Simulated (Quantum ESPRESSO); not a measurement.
# ZrSe2 (P-3m1): zone-centre phonons, part 2 of 2

Aim: the zone-centre modes of ZrSe2 (P-3m1).

Quantum ESPRESSO 7.5; DFT LDA, scalar-relativistic, plane waves, GBRV ultrasoft pseudopotentials.

So far. Step 2 (A first look): A gap of 0.28 eV on this mesh is too small to trust, so smearing is kept; the start stands at -3.1 GPa. Step 4 (Self-consistent run for the response): The cell stands at -0.017 GPa, close enough for phonons. The relaxed cell has a = 3.695, c = 5.945 Å (conventional setting).

The database entry behind the starting cell differs from later determinations by our own check (c about 0.8 % long), so it need not match the best structure at ambient conditions.

## (5) Zone-centre response

At q = 0 one unit cell holds all displacements; symmetry groups them into irreducible representations that are solved one by one. With smeared occupations no response to a homogeneous field can be asked.

Contents of ph.in:

```
phonons
&INPUTPH
  prefix       = 'x'
  outdir       = './tmp'
  fildyn       = 'g.dyn'
  tr2_ph       = 1.0d-18
  alpha_mix(1) = 0.4
  nmix_ph      = 8
/
0.000000000 0.000000000 0.000000000
```

On the command line:

```sh
$ OMP_NUM_THREADS=1 mpirun -n 16 ph.x -nk 16 -in ph.in > ph.out
```

What it wrote:

```text
[banners, grids, parts of the stress and lines that vanish by symmetry left out]
[banner, memory and clock lines left out]
Program PHONON v.7.5

     ./tmp/x.save/

     IMPORTANT: XC functional enforced from input :
     Exchange-correlation= PZ
                           (   1   1   0   0   0   0   0)
     Any further DFT definition will be discarded
     Please, verify this is what you really want

     G-vector sticks info

     negative rho (up, down):  6.058E-02 0.000E+00
     Reading collected, re-writing distributed wavefunctions in ./tmp/

     Number and degeneracy of irreps per q-point
       N         xq(1)         xq(2)         xq(3)   N irreps
       1   0.000000000   0.000000000   0.000000000       6
        1   2   1   1   2   2

     Calculation of q =    0.0000000   0.0000000   0.0000000

     phonons

     bravais-lattice index     =            4
     lattice parameter (alat)  =       6.9821  a.u.
     unit-cell volume          =     474.3013 (a.u.)^3
     number of atoms/cell      =            3
     number of atomic types    =            2
     kinetic-energy cut-off    =      40.0000  Ry
     charge density cut-off    =     240.0000  Ry
     convergence threshold     =      1.0E-18
     beta                      =       0.4000
     number of iterations used =            8
     Exchange-correlation= PZ
                           (   1   1   0   0   0   0   0)

     celldm(1)=    6.98206  celldm(2)=    0.00000  celldm(3)=    1.60906
     celldm(4)=    0.00000  celldm(5)=    0.00000  celldm(6)=    0.00000

     crystal axes: (cart. coord. in units of alat)
               a(1) = (  1.0000  0.0000  0.0000 )
               a(2) = ( -0.5000  0.8660  0.0000 )
               a(3) = (  0.0000  0.0000  1.6091 )

     reciprocal axes: (cart. coord. in units 2 pi/alat)
               b(1) = (  1.0000  0.5774 -0.0000 )
               b(2) = (  0.0000  1.1547  0.0000 )
               b(3) = (  0.0000 -0.0000  0.6215 )

     Atoms inside the unit cell:

     Cartesian axes

     site n.  atom      mass           positions (alat units)
        1  Zr     91.2240   tau(    1) = (    0.00000    0.00000    0.00000  )
        2  Se     78.9710   tau(    2) = (   -0.00000    0.57735    0.42864  )
        3  Se     78.9710   tau(    3) = (    0.50000    0.28868    1.18042  )

     Computing dynamical matrix for
                    q = (   0.0000000   0.0000000   0.0000000 )

     13 Sym.Ops. (with q -> -q+G )

     G cutoff =  296.3594  (  29827 G-vectors)     FFT grid: ( 36, 36, 60)
     G cutoff =  197.5729  (  16263 G-vectors)  smooth grid: ( 30, 30, 45)

     number of k points=    62  Gaussian smearing, width (Ry)=  0.0020
                       cart. coord. in units 2pi/alat
        k(    1) = (   0.0000000   0.0000000   0.0000000), wk =   0.0041152
        k(    2) = (   0.0000000   0.0000000   0.1035800), wk =   0.0082305
        k(    3) = (   0.0000000   0.0000000   0.2071600), wk =   0.0082305
        [... further k-points left out ...]

     PseudoPot. # 1 for Zr read from file:
     ./pseudo/Zr.upf
     Pseudo is Ultrasoft + core correction, Zval = 12.0
     Using radial grid of  887 points,  6 beta functions with:
                l(1) =   0
                l(2) =   0
                l(3) =   1
                l(4) =   1
                l(5) =   2
                l(6) =   2
     Q(r) pseudized with  6 coefficients,  rinner =    1.200   1.200   1.200
                                                       1.200   1.200

     PseudoPot. # 2 for Se read from file:
     ./pseudo/Se.upf
     Pseudo is Ultrasoft + core correction, Zval =  6.0
     Using radial grid of  877 points,  6 beta functions with:
                l(1) =   0
                l(2) =   0
                l(3) =   1
                l(4) =   1
                l(5) =   2
                l(6) =   2
     Q(r) pseudized with  8 coefficients,  rinner =    1.300   1.300   1.300
                                                       1.300   1.300

     Mode symmetry, D_3d (-3m)  point group:

     Atomic displacements:
     There are    6 irreducible representations

     Representation     1      1 modes -  To be done

     Representation     2      2 modes -  To be done

     Representation     3      1 modes -  To be done

     Representation     4      1 modes -  To be done

     Representation     5      2 modes -  To be done

     Representation     6      2 modes -  To be done

     Alpha used in Ewald sum =   2.3000

     negative rho (up, down):  6.058E-02 0.000E+00

     Representation #   1 mode #   1

     Self-consistent Calculation

     Pert. #  1: Fermi energy shift (Ry) =    -2.4542E-01     2.5849E-26

      iter #   1   av.it.:   6.9
      thresh= 1.000E-02 alpha_mix =  0.400 |ddv_scf|^2 =  4.051E-05

     Pert. #  1: Fermi energy shift (Ry) =     1.8565E-01     4.1359E-25

      iter #   2   av.it.:  13.5
      thresh= 6.365E-04 alpha_mix =  0.400 |ddv_scf|^2 =  4.978E-05

     Pert. #  1: Fermi energy shift (Ry) =    -2.5853E-02     1.2925E-26

      iter #   3   av.it.:  11.8
      thresh= 7.055E-04 alpha_mix =  0.400 |ddv_scf|^2 =  4.611E-07

     Pert. #  1: Fermi energy shift (Ry) =     2.0942E-03     1.2925E-26

      iter #   4   av.it.:  12.8
      thresh= 6.790E-05 alpha_mix =  0.400 |ddv_scf|^2 =  7.890E-09

     Pert. #  1: Fermi energy shift (Ry) =     5.6588E-03     1.2925E-26

      iter #   5   av.it.:  14.8
      thresh= 8.883E-06 alpha_mix =  0.400 |ddv_scf|^2 =  1.616E-10

     Pert. #  1: Fermi energy shift (Ry) =     3.4330E-03     1.2925E-26

      iter #   6   av.it.:  14.6
      thresh= 1.271E-06 alpha_mix =  0.400 |ddv_scf|^2 =  1.220E-11

     Pert. #  1: Fermi energy shift (Ry) =     2.5901E-03     1.2925E-26

      iter #   7   av.it.:  15.2
      thresh= 3.492E-07 alpha_mix =  0.400 |ddv_scf|^2 =  2.734E-13

     Pert. #  1: Fermi energy shift (Ry) =     2.6024E-03     1.2925E-26

      iter #   8   av.it.:  15.7
      thresh= 5.229E-08 alpha_mix =  0.400 |ddv_scf|^2 =  4.311E-15

     Pert. #  1: Fermi energy shift (Ry) =     2.6020E-03     1.2925E-26

      iter #   9   av.it.:  15.1
      thresh= 6.566E-09 alpha_mix =  0.400 |ddv_scf|^2 =  1.993E-16

     Pert. #  1: Fermi energy shift (Ry) =     2.6025E-03     1.2925E-26

      iter #  10   av.it.:  15.5
      thresh= 1.412E-09 alpha_mix =  0.400 |ddv_scf|^2 =  7.015E-18

     Pert. #  1: Fermi energy shift (Ry) =     2.6032E-03     1.2925E-26

      iter #  11   av.it.:  15.2
      thresh= 2.649E-10 alpha_mix =  0.400 |ddv_scf|^2 =  2.534E-19

     End of self-consistent calculation

     Convergence has been achieved

     Representation #   2 modes #   2   3

     Self-consistent Calculation
      iter #   1   av.it.:   5.8
      thresh= 1.000E-02 alpha_mix =  0.400 |ddv_scf|^2 =  9.733E-08
      iter #   2   av.it.:  15.1
      thresh= 3.120E-05 alpha_mix =  0.400 |ddv_scf|^2 =  1.733E-08
      iter #   3   av.it.:  15.7
      thresh= 1.316E-05 alpha_mix =  0.400 |ddv_scf|^2 =  1.440E-09
[...]
End of self-consistent calculation

     Convergence has been achieved

     Representation #   3 mode #   4

     Self-consistent Calculation
[...]
End of self-consistent calculation

     Convergence has been achieved

     Representation #   4 mode #   5

     Self-consistent Calculation
[...]
End of self-consistent calculation

     Convergence has been achieved

     Representation #   5 modes #   6   7

     Self-consistent Calculation
[...]
End of self-consistent calculation

     Convergence has been achieved

     Representation #   6 modes #   8   9

     Self-consistent Calculation
[...]
iter #   4   av.it.:  16.1
      thresh= 4.171E-06 alpha_mix =  0.400 |ddv_scf|^2 =  6.026E-11
      iter #   5   av.it.:  16.2
      thresh= 7.762E-07 alpha_mix =  0.400 |ddv_scf|^2 =  9.118E-13
      iter #   6   av.it.:  16.3
      thresh= 9.549E-08 alpha_mix =  0.400 |ddv_scf|^2 =  1.728E-13
      iter #   7   av.it.:  16.5
      thresh= 4.157E-08 alpha_mix =  0.400 |ddv_scf|^2 =  6.325E-16
      iter #   8   av.it.:  16.0
      thresh= 2.515E-09 alpha_mix =  0.400 |ddv_scf|^2 =  1.144E-17
      iter #   9   av.it.:  15.3
      thresh= 3.382E-10 alpha_mix =  0.400 |ddv_scf|^2 =  1.986E-18
      iter #  10   av.it.:  16.6
      thresh= 1.409E-10 alpha_mix =  0.400 |ddv_scf|^2 =  9.029E-21

     End of self-consistent calculation

     Convergence has been achieved

     Number of q in the star =    1
     List of q in the star:
          1   0.000000000   0.000000000   0.000000000

     Diagonalizing the dynamical matrix

     q = (    0.000000000   0.000000000   0.000000000 )

 **************************************************************************
     freq (    1) =      -0.217198 [THz] =      -7.244946 [cm-1]
     freq (    2) =      -0.200963 [THz] =      -6.703396 [cm-1]
     freq (    3) =      -0.200963 [THz] =      -6.703396 [cm-1]
     freq (    4) =       3.340604 [THz] =     111.430548 [cm-1]
     freq (    5) =       3.340604 [THz] =     111.430548 [cm-1]
     freq (    6) =       4.321393 [THz] =     144.146140 [cm-1]
     freq (    7) =       4.321393 [THz] =     144.146140 [cm-1]
     freq (    8) =       5.775205 [THz] =     192.640116 [cm-1]
     freq (    9) =       7.539886 [THz] =     251.503531 [cm-1]
 **************************************************************************

     Mode symmetry, D_3d (-3m)  point group:

     freq (   1-   1) =         -7.2  [cm-1]   --> A_2u L_2'       I
     freq (   2-   3) =         -6.7  [cm-1]   --> E_u  L_3'       I
     freq (   4-   5) =        111.4  [cm-1]   --> E_u  L_3'       I
     freq (   6-   7) =        144.1  [cm-1]   --> E_g  L_3        R
     freq (   8-   8) =        192.6  [cm-1]   --> A_1g L_1        R
     freq (   9-   9) =        251.5  [cm-1]   --> A_2u L_2'       I
```

The job ended after 3.1 min (16 MPI ranks of Arm Neoverse V1, shared host; 42 min of CPU time).

Read from the output:

```yaml
largest_acoustic_frequency_at_the_zone_centre_before_the_sum_rule: -7.24 cm⁻¹
highest_optical_zone_centre_mode_no_lo_to_term: 251.5 cm⁻¹
lowest_optical_zone_centre_mode: 111.4 cm⁻¹
```

The acoustic modes at Γ come out as far as 7.2 cm⁻¹ from zero, where they should vanish, a small numerical error.

## (6) Zone-centre analysis

A rigid shift of the crystal must cost nothing, but grids and finite bases break this; the acoustic sum rule is imposed before the matrix is diagonalised again.

Contents of dynmat.in:

```
&INPUT
  fildyn = 'g.dyn'
  asr    = 'crystal'
  fileig = 'dynmat.eig'
/
```

On the command line:

```sh
$ dynmat.x -in dynmat.in > dynmat.out
```

What it wrote:

```text
[banner, memory and clock lines left out]
Program DYNMAT v.7.5

     Reading Dynamical Matrix from file g.dyn
     ...Force constants read
     ...epsilon and Z* not read (not found on file)
     Acoustic Sum Rule: || Z*(ASR) - Z*(orig)|| =    0.000000E+00
     Acoustic Sum Rule: ||dyn(ASR) - dyn(orig)||=    5.757766E-04
     A direction for q was not specified:TO-LO splitting will be absent

     Polarizability (A^3 units)
     multiply by 1.000000 for Clausius-Mossotti correction
         0.000000    0.000000    0.000000
         0.000000    0.000000    0.000000
         0.000000    0.000000    0.000000

     IR activities are in (D/A)^2/amu units

# mode   [cm-1]    [THz]      IR
    1     -0.00   -0.0000    0.0000
    2     -0.00   -0.0000    0.0000
    3      0.00    0.0000    0.0000
    4    111.42    3.3403    0.0000
    5    111.42    3.3403    0.0000
    6    144.15    4.3214    0.0000
    7    144.15    4.3214    0.0000
    8    192.64    5.7752    0.0000
    9    251.50    7.5399    0.0000

[end of the log left out, with the tail of the file of modes that dynmat.x writes under the same name]
```

It took 0.47 s on 1 thread.

Unit eigenvectors of the mass-weighted matrix after the sum rule; no LO-TO term. Modes at Γ, with each element's share of the kinetic energy:

```tsv
mode	frequency (cm⁻¹)	symmetry	Zr %	Se %
1	0.0	acoustic	37	63
2	0.0	acoustic	37	63
3	0.0	acoustic	37	63
4	111.4	Eu	63	37
5	111.4	Eu	63	37
6	144.2	Eg	0	100
7	144.2	Eg	0	100
8	192.6	A1g	0	100
9	251.5	A2u	63	37
```

Displacements in mode 4 (111.4 cm⁻¹), the largest set to 1:
```
Zr1  1.00 -0.79  0.00
Se2 -0.58  0.46  0.00
Se3 -0.58  0.46  0.00
```

Displacements in mode 9 (251.5 cm⁻¹), the largest set to 1:
```
Zr1  0.00  0.00  1.00
Se2  0.00  0.00 -0.58
Se3  0.00  0.00 -0.58
```

The rule moves no optical mode by more than 0.1 cm⁻¹.

## (7) Sum rules set otherwise (asr no)

Without the rule the raw error of the acoustic modes shows.

Contents of dynmat.in:

```
&INPUT
  fildyn = 'g.dyn'
  asr    = 'no'
  fileig = 'dynmat.eig'
/
```

On the command line:

```sh
$ dynmat.x -in dynmat.in > dynmat.out
```

What it wrote:

```text
[banner, memory and clock lines left out]
Program DYNMAT v.7.5

     Reading Dynamical Matrix from file g.dyn
     ...Force constants read
     ...epsilon and Z* not read (not found on file)
     A direction for q was not specified:TO-LO splitting will be absent

     Polarizability (A^3 units)
     multiply by 1.000000 for Clausius-Mossotti correction
         0.000000    0.000000    0.000000
         0.000000    0.000000    0.000000
         0.000000    0.000000    0.000000

     IR activities are in (D/A)^2/amu units

# mode   [cm-1]    [THz]      IR
    1     -7.24   -0.2172    0.0000
    2     -6.70   -0.2010    0.0000
    3     -6.70   -0.2010    0.0000
    4    111.43    3.3406    0.0000
    5    111.43    3.3406    0.0000
    6    144.15    4.3214    0.0000
    7    144.15    4.3214    0.0000
    8    192.64    5.7752    0.0000
    9    251.50    7.5399    0.0000

cm-1]
[end of the log left out, with the tail of the file of modes that dynmat.x writes under the same name]
```

Elapsed: 0.47 s, on 1 thread.

Zone-centre frequencies as printed; negative means imaginary. Modes:

```tsv
mode	frequency (cm⁻¹)
1	-7.24
2	-6.7
3	-6.7
4	111.4
5	111.4
6	144.2
7	144.2
8	192.6
9	251.5
```

Against the first rule no mode moves by more than 7.3 cm⁻¹.

## (8) Sum rules set otherwise: a sum rule for molecules or wires on a crystal

This rule also removes rotations, which suits molecules and not a crystal; it is tried to see the harm.

Contents of dynmat.in:

```
&INPUT
  fildyn = 'g.dyn'
  asr    = 'zero-dim'
  fileig = 'dynmat.eig'
/
```

On the command line:

```sh
$ dynmat.x -in dynmat.in > dynmat.out
```

What it wrote:

```text
[banner, memory and clock lines left out]
Program DYNMAT v.7.5

     Reading Dynamical Matrix from file g.dyn
     ...Force constants read
     ...epsilon and Z* not read (not found on file)
     Acoustic Sum Rule: || Z*(ASR) - Z*(orig)|| =    0.000000E+00
     Acoustic Sum Rule: ||dyn(ASR) - dyn(orig)||=    3.216723E-01
     A direction for q was not specified:TO-LO splitting will be absent

     Polarizability (A^3 units)
     multiply by 1.000000 for Clausius-Mossotti correction
         0.000000    0.000000    0.000000
         0.000000    0.000000    0.000000
         0.000000    0.000000    0.000000

     IR activities are in (D/A)^2/amu units

# mode   [cm-1]    [THz]      IR
    1     -0.00   -0.0000    0.0000
    2     -0.00   -0.0000    0.0000
    3      0.00    0.0000    0.0000
    4      0.00    0.0000    0.0000
    5      0.00    0.0000    0.0000
    6      0.00    0.0000    0.0000
    7    130.97    3.9264    0.0000
    8    179.19    5.3720    0.0000
    9    227.16    6.8100    0.0000

[end of the log left out, with the tail of the file of modes that dynmat.x writes under the same name]
```

The job ended after 0.47 s (1 thread).

The program raised no error, yet the settings are not those of a careful run.

The fault: a sum rule for molecules or wires on a crystal; 3 optical modes are projected out to zero frequency, as if they were rotations.

For a crystal the rule has to be 'simple' or 'crystal'.

Zone-centre frequencies as printed; negative means imaginary. Modes:

```tsv
mode	frequency (cm⁻¹)
1	0
2	0
3	0
4	0
5	0
6	0
7	131
8	179.2
9	227.2
```

## (9) Outcome

```json
{
  "space group after relaxation": "P-3m1",
  "volume per atom": "23.4 Å³",
  "highest optical zone-centre mode (no LO-TO term)": "251.5 cm⁻¹",
  "lowest optical zone-centre mode": "111.4 cm⁻¹",
  "imaginary optical modes at the zone centre (no q mesh in this session)": "none"
}
```

At the LDA level the optical modes of ZrSe2 (P-3m1) at the zone centre run from 111 to 252 cm⁻¹. Of the 6 optical modes, 3 are infrared active alone and 3 are Raman active alone; inversion symmetry keeps the two sets apart. These are harmonic frequencies at zero temperature: anharmonic shifts and linewidths and thermal expansion are left out. In a metal the frequencies hang on the k mesh and the smearing, most of all near Kohn anomalies. The gap is closed at this level, which can be the usual underestimate of semilocal functionals and leaves polar modes without their LO-TO splitting; the narrow smearing kept for a small-gap crystal asks for a denser k mesh than was used.

[Host names and launcher messages were left out of these logs when they were recorded.]

[Logs are printed without paths, hosts, clocks, repeated set-up lines and the standing remarks that a program may print on its own settings, such as how far it seeks lower states.]

[Hosts, paths, dates, database ids (printed as entryN), source tags and the programs' standing remarks are cut or masked in the printed files.]
